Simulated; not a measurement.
# Where H_F puts its levels in the gap of CsHgF3 (Pm-3m)

Charge states of H_F in CsHgF3 (Pm-3m), set against the band edges. Model: a cell of 40 host atoms with 1 F taken out and 1 H put in.

Main program and level: unnamed code; place-levels on PBEsol runs: charge-transition levels and formation energies with image-charge correction and potential alignment at the atomic sites.

**1. The structure**

The cell holds 40 atoms: 8 Cs, 8 Hg, 23 F and 1 H. Its edges and angles: a = 9.143 Å, b = 9.143 Å, c = 9.143 Å, α = 90.0°, β = 90.0°, γ = 90.0°. It derives from CsHgF3 (space group Pm-3m). Nearest the centre at fractional (0.250, 0.500, 0.250): H15 at 0.00 Å, Hg2 at 2.29 Å, Hg12 at 2.29 Å, F13 at 3.23 Å, F9 at 3.23 Å, F3 at 3.23 Å, F4 at 3.23 Å, F14 at 3.23 Å.

As a file:

```xyz
40
Lattice="9.1429 0.0000 0.0000 0.0000 9.1429 0.0000 0.0000 0.0000 9.1429" Properties=species:S:1:pos:R:3 pbc="T T T"
Cs    0.0000    0.0000    0.0000
Hg    2.2857    2.2857    2.2857
F     0.0000    2.2857    2.2857
F     2.2857    2.2857    0.0000
F     2.2857    0.0000    2.2857
Cs    0.0000    0.0000    4.5715
Hg    2.2857    2.2857    6.8572
F     0.0000    2.2857    6.8572
F     2.2857    2.2857    4.5715
F     2.2857    0.0000    6.8572
Cs    0.0000    4.5715    0.0000
Hg    2.2857    6.8572    2.2857
F     0.0000    6.8572    2.2857
F     2.2857    6.8572    0.0000
H     2.2857    4.5715    2.2857
Cs    0.0000    4.5715    4.5715
Hg    2.2857    6.8572    6.8572
F     0.0000    6.8572    6.8572
F     2.2857    6.8572    4.5715
F     2.2857    4.5715    6.8572
Cs    4.5715    0.0000    0.0000
Hg    6.8572    2.2857    2.2857
F     4.5715    2.2857    2.2857
F     6.8572    2.2857    0.0000
F     6.8572    0.0000    2.2857
Cs    4.5715    0.0000    4.5715
Hg    6.8572    2.2857    6.8572
F     4.5715    2.2857    6.8572
F     6.8572    2.2857    4.5715
F     6.8572    0.0000    6.8572
Cs    4.5715    4.5715    0.0000
Hg    6.8572    6.8572    2.2857
F     4.5715    6.8572    2.2857
F     6.8572    6.8572    0.0000
F     6.8572    4.5715    2.2857
Cs    4.5715    4.5715    4.5715
Hg    6.8572    6.8572    6.8572
F     4.5715    6.8572    6.8572
F     6.8572    6.8572    4.5715
F     6.8572    4.5715    6.8572
```

Screening for the image-charge correction: ε∞ = 3.33, ε0 = 15.26, computed on the host (DFPT, PBEsol).

The cell's shortest repeat is 9.1 Å.

**2. What was run first**

A transition level is the Fermi level at which two charge states cost the same, so each charge needs its own total energy, at its own relaxed structure.

Random displacements of about 0.05 Å break the site symmetry at the start, so that the relaxation can reach a distorted minimum if there is one. Forces are taken at the zone centre alone. The cell holds 1 electron more than the neutral one, with a uniform background that keeps it neutral on the whole. The electron count is odd, so at least one spin is unpaired; this run locks the moment at 1 μB.

One of the inputs; charge, spin and start change from state to state.

The input, qm1_M1.relax/input.yaml:

```yaml
crystal:
  lattice:
    - [4.57145785, 0.0, 0.0]
    - [0.0, 4.57145785, 0.0]
    - [0.0, 0.0, 4.57145785]
  atoms:
    - { symbol: Cs, position: [0.0, 0.0, 0.0] }
    - { symbol: Hg, position: [0.5, 0.5, 0.5] }
    - { symbol: F, position: [0.0, 0.5, 0.5] }
    - { symbol: F, position: [0.5, 0.5, 0.0] }
    - { symbol: F, position: [0.5, 0.0, 0.5] }
  supercell: [2, 2, 2]
  defects: [{ substitution: { at: 14, symbol: H } }]
total_charge: -1
basis:
  ecutwfc: 420
  xc_grid: 2
hamiltonian:
  xc: pbesol
kpoints:
  mp_grid: { grid: [1, 1, 1] }
magnetization:
  spin_polarized: true
  initial_magnetization: 1
  spin_locking: { lock_magnetization: hard }
scf:
  occupations: { method: fixed }
  max_iter: 60
output:
  forces: true
  charged_corrections: { epsilon: 3.33, static_epsilon: 15.26 }
relax:
  f_tol: 0.02
  max_steps: 80
  random_displacement: { amplitude: 0.05, seed: 6803 }
checkpoint:
  write: "../qm1_M1.relax.run"
  compress: false
  write_wavefunctions: true
  write_every: 100000
```

Launch:

```console
> dft run input.yaml --threads 4 --pin off --max-ram 6594MiB --backend cpu --events-out ev --progress --plain --runs-dir out
```

The relaxed structure is kept and the sampling changed to a 2×2×2 shifted mesh.

The run of this state that the levels use, under PBEsol:

The input, qm1_M1.point/input.yaml:

```yaml
crystal:
  checkpoint: "../qm1_M1.relax.run"
  host: checkpoint
total_charge: -1
basis:
  ecutwfc: 420
  xc_grid: 2
hamiltonian:
  xc: pbesol
kpoints:
  mp_grid: { grid: [2, 2, 2], shift: [0.5, 0.5, 0.5] }
magnetization:
  spin_polarized: true
  initial_magnetization: 1
  spin_locking: { lock_magnetization: hard }
scf:
  occupations: { method: fermi_dirac, width: 0.01 }
  max_iter: 60
output:
  forces: true
  eigenvalues: true
  charged_corrections:
    epsilon: 3.33
    static_epsilon: 15.26
    defect_position: [0.25, 0.5, 0.25]
  eigenstates: { localisation: true }
  populations: true
  efg: {}
  band_densities: [{ bands: [v1, v1] }, { bands: [c1, c1] }]
  write_density: true
  write_potential: true
  volumetric_format: npy
checkpoint:
  read: "../qm1_M1.relax.run"
  write: "../qm1_M1.point.run"
  compress: false
  write_wavefunctions: false
  write_every: 100000
```

Relaxations under PBEsol at the zone centre alone; times on 4 threads of Arm Neoverse V2, shared host:

```tsv
charge	moment (μB)	occupations	outcome	steps	largest displacement against the far atoms (Å)	time
−1	1	fixed	converged	10	0.39	72 s
0	0	fixed	converged	11	0.52	33 s
+1	1	fixed	not converged	-	-	29 s
+1	1	fermi-dirac	converged	9	0.53	2.4 min
```

Single points under PBEsol at a 2×2×2 shifted mesh; times on 4 threads of Arm Neoverse V2, shared host:

```tsv
charge	moment (μB)	occupations	outcome	time
−1	1	fermi-dirac	converged	1.9 min
0	0	fermi-dirac	converged	47 s
+1	1	fermi-dirac	converged	2.1 min
```

Distances (Å) from H15 to the nearest atoms after relaxation with PBEsol:

```tsv
charge	moment (μB)	1.	2.	3.	4.	5.	6.
−1	1	Hg 1.65	Hg 2.71	F 3.06	F 3.06	F 3.06	F 3.06
0	0	Hg 1.65	Hg 2.17	F 3.03	F 3.03	F 3.03	F 3.03
+1	1	Hg 1.61	Hg 2.81	F 3.01	F 3.02	F 3.02	F 3.02
```

**3. Placing the levels, PBEsol**

A charged cell interacts with its images and the background, and its potential has another zero than the host's. place-levels removes the first by a point-charge model, screened by the static dielectric constant since the ions have relaxed around the charge, and the second by comparing potentials at atoms far from the defect.

The host is a run of the defect-free crystal in the same cutoffs, grids and k-points, so that basis and sampling errors cancel in part in the differences. The host is run in a cell of 5 atoms on a matching mesh. Its band edges are searched through the zone by a band path, so the gap is smaller than, or equal to, that on the mesh. Chemical potentials are energies per atom of F (F2 molecule) and H (H2 molecule), run with the same functional and cutoff.

The input, levels.point.yaml:

```yaml
host:
  run: host.point.run
states: [qm1_M1.point.run, q0.point.run, qp1_M1.point.run]
geometry_from:
  qm1_M1.point.run: qm1_M1.relax.run
  q0.point.run: q0.relax.run
  qp1_M1.point.run: qp1_M1.relax_smeared.run
chemical_potentials:
  F:
    energy: -797.642924
    dataset: <sha256 of the dataset>
  H:
    energy: -15.609288
    dataset: "<sha256 of the dataset>"
```

Launch:

```console
> dft place-levels levels.point.yaml -- --threads 4 --pin off --max-ram 6594MiB
```

Numbers of over 12 decimals in the logs are rounded to 6 here.

Output:

```text
[... repeated set-up lines and file paths are left out, and long positions are rounded to six places ...]
(+1/0) 0.000 eV above the valence edge (-0.136 eV without the band-filling correction), 0.529 eV under the conduction edge
(0/-1) 0.610 eV above the valence edge (+1.778 eV without the band-filling correction), in the conduction band
formation energy of charge +1: +2.701 eV with the Fermi level at the valence edge
formation energy of charge 0: +2.701 eV with the Fermi level at the valence edge
formation energy of charge -1: +3.312 eV with the Fermi level at the valence edge
  edges by pbesol, gap 0.529 eV; the host is sampled to repeats of 25.86 Å
  the defect's cells are sampled to repeats of 25.86 Å, like sampling
  charge +1: -172474.4264 eV with its correction of -0.062 eV, at epsilon 15.26, aligned at sites: -0.2080 eV, mean over 25 atomic sites at or beyond 4.57 Å from the defect at [0.2500, 0.5000, 0.2500], with +0.000000 for the charge's moments and without [...]
  states[2] (qp1_M1.point.run): levels filled in part (TS 0.005 eV): its energy is of no whole electron's
  charge 0: +0.000 eV for its dipole among its images, +0.000 omitted
  charge -1: -172461.5912 eV with its correction of +0.062 eV, at epsilon 15.26, aligned at sites: +0.0841 eV, mean over 25 atomic sites at or beyond 4.57 Å from the defect at [0.2500, 0.5000, 0.2500], with +0.002167 for the charge's moments and without [...]
  of states[2] (qp1_M1.point.run): how wide its charge is, is not read beside other atoms or cores, and a band state would take no correction. [...]
  of states[1] (q0.point.run): its alignment with the host at atomic sites is doubtful: the mean over the far sites moves by +0.0620 eV from their farther parts to their nearer, more than 0.05 eV. [...]
  of states[0] (qm1_M1.point.run): how wide its charge is, is not read beside other atoms or cores, and a band state would take no correction. [...]
```

Run time: 0.14 s. Hardware: 4 threads of Arm Neoverse V2, shared host.

Levels between the charges placed, in eV above the valence top:

```tsv
	gap (eV)	(+1/0)	(0/−1)
PBEsol	0.53	0.00	0.61
```

Corrections by state:

```tsv
charge	moment (μB)	image terms and alignment (eV)	band filling (eV)	ε used	over the lowest of its charge, as the program ranks them, band filling apart (eV)
+1	1.0	-0.062	-0.136	15.26	0.000
0	0.0	0.000	-	-	0.000
−1	1.0	0.062	-1.168	15.26	0.000
```

From the program's caveats on the states, each cut to its opening words:

- charge +1 (1 μB), −1 (1 μB): how wide its charge is, is not read beside other atoms or cores, and a band state would take no correction
- charge +1 (1 μB): a band-filling correction moves a carrier to the host's band edge, which changes its energy by -0.136 eV
- charge +1 (1 μB): its alignment with the host at atomic sites is doubtful: the mean over the far sites moves by -0.0637 eV from their farther parts to their nearer, more than [...]
- charge +1 (1 μB): the host's ions (past the first shell or, of a walk that freed a part, those that it held) aren't shown at rest: they stand up to 0.353 Å off their sites, 1.19 [...]
- charge +1 (1 μB): the far atoms show a dipole or second moment of the defect's charge, for which the correction takes or leaves out 0.096 eV: further moments aren't read, and [...]
- charge +1 (1 μB): its displacements don't fall off away from the defect: farther atoms stand 0.089 Å off the host's places
- charge 0: its alignment with the host at atomic sites is doubtful: the mean over the far sites moves by +0.0620 eV from their farther parts to their nearer, more than [...]
- charge 0: its displacements don't fall off away from the defect: farther atoms stand 0.062 Å off the host's places
- charge −1 (1 μB): a band-filling correction moves a carrier to the host's band edge, which changes its energy by -1.168 eV
- charge −1 (1 μB): the host's ions (past the first shell or, of a walk that freed a part, those that it held) aren't shown at rest: they stand up to 0.378 Å off their sites, 1.07 [...]

Formation energies (eV), elemental references (Δμ(F) = 0.00 eV, Δμ(H) = 0.00 eV):

```tsv
charge	Fermi level at the valence top	at the conduction bottom
+1	2.70	3.23
0	2.70	2.70
−1	3.31	2.78
```

**4. Summary of results**

```json
{"gap of the host": "0.53 eV (PBEsol)", "level (plus 1/0)": "0.00 eV above the valence top (-0.14 eV above the valence top without the band-filling term)", "level (0/minus 1)": "0.61 eV above the valence top, past the conduction bottom (1.78 eV above the valence top without the band-filling term)", "lowest of the charges placed, just above the valence top (0.02 eV)": "0", "lowest of the charges placed, just below the conduction bottom (0.02 eV)": "0", "lowest formation energy at mid-gap of the charges run, elemental references": "2.70 eV"}
```

In words: Of the charges placed (−1, 0 and +1), 0 is the lowest from 0.02 eV above the valence top to 0.02 eV below the conduction bottom, a gap of 0.53 eV. States placed: +1 at 1 μB; 0 at 0 μB; −1 at 1 μB. Other spin states or structures, where not listed, weren't placed. The program finds carriers beyond a band edge of the host and adds a band-filling term at charge −1 (-1.17 eV) and +1 (-0.14 eV); steps to such a charge show no bound level, and a defect level inside a band would be read the same way. H is taken at its element; compounds, which aren't counted here, bound the chemical potentials and would shift these formation energies. The program doubts the alignment of potentials for at least one state, a sign that the cell is small. What this leaves open: PBEsol makes the gap too small and tends to spread out bound carriers; where a gas molecule sets a chemical potential or the host's formation energy, its binding is uncorrected; spin–orbit coupling, which can matter with heavy atoms, is left out; force components of up to 0.36 eV/Å remain in a run at the final settings.

[Logs are printed without paths, hosts, clocks, repeated set-up lines and the standing remarks that a program may print on its own settings, such as how far it seeks lower states.]

[Hosts, paths, dates, database ids (printed as entryN), source tags and the programs' standing remarks are cut or masked in the printed files.]

[Where a table of states has a column of steps, it counts the stored structures, which are thinned; the runs took as many ionic steps or more.]

[A defect's name tells the site on which it was built; relaxed atoms can leave that site.]

[For some hosts the program warned that the k-mesh of the response run may be too coarse for force constants and the static dielectric constant; such warnings are not shown here.]
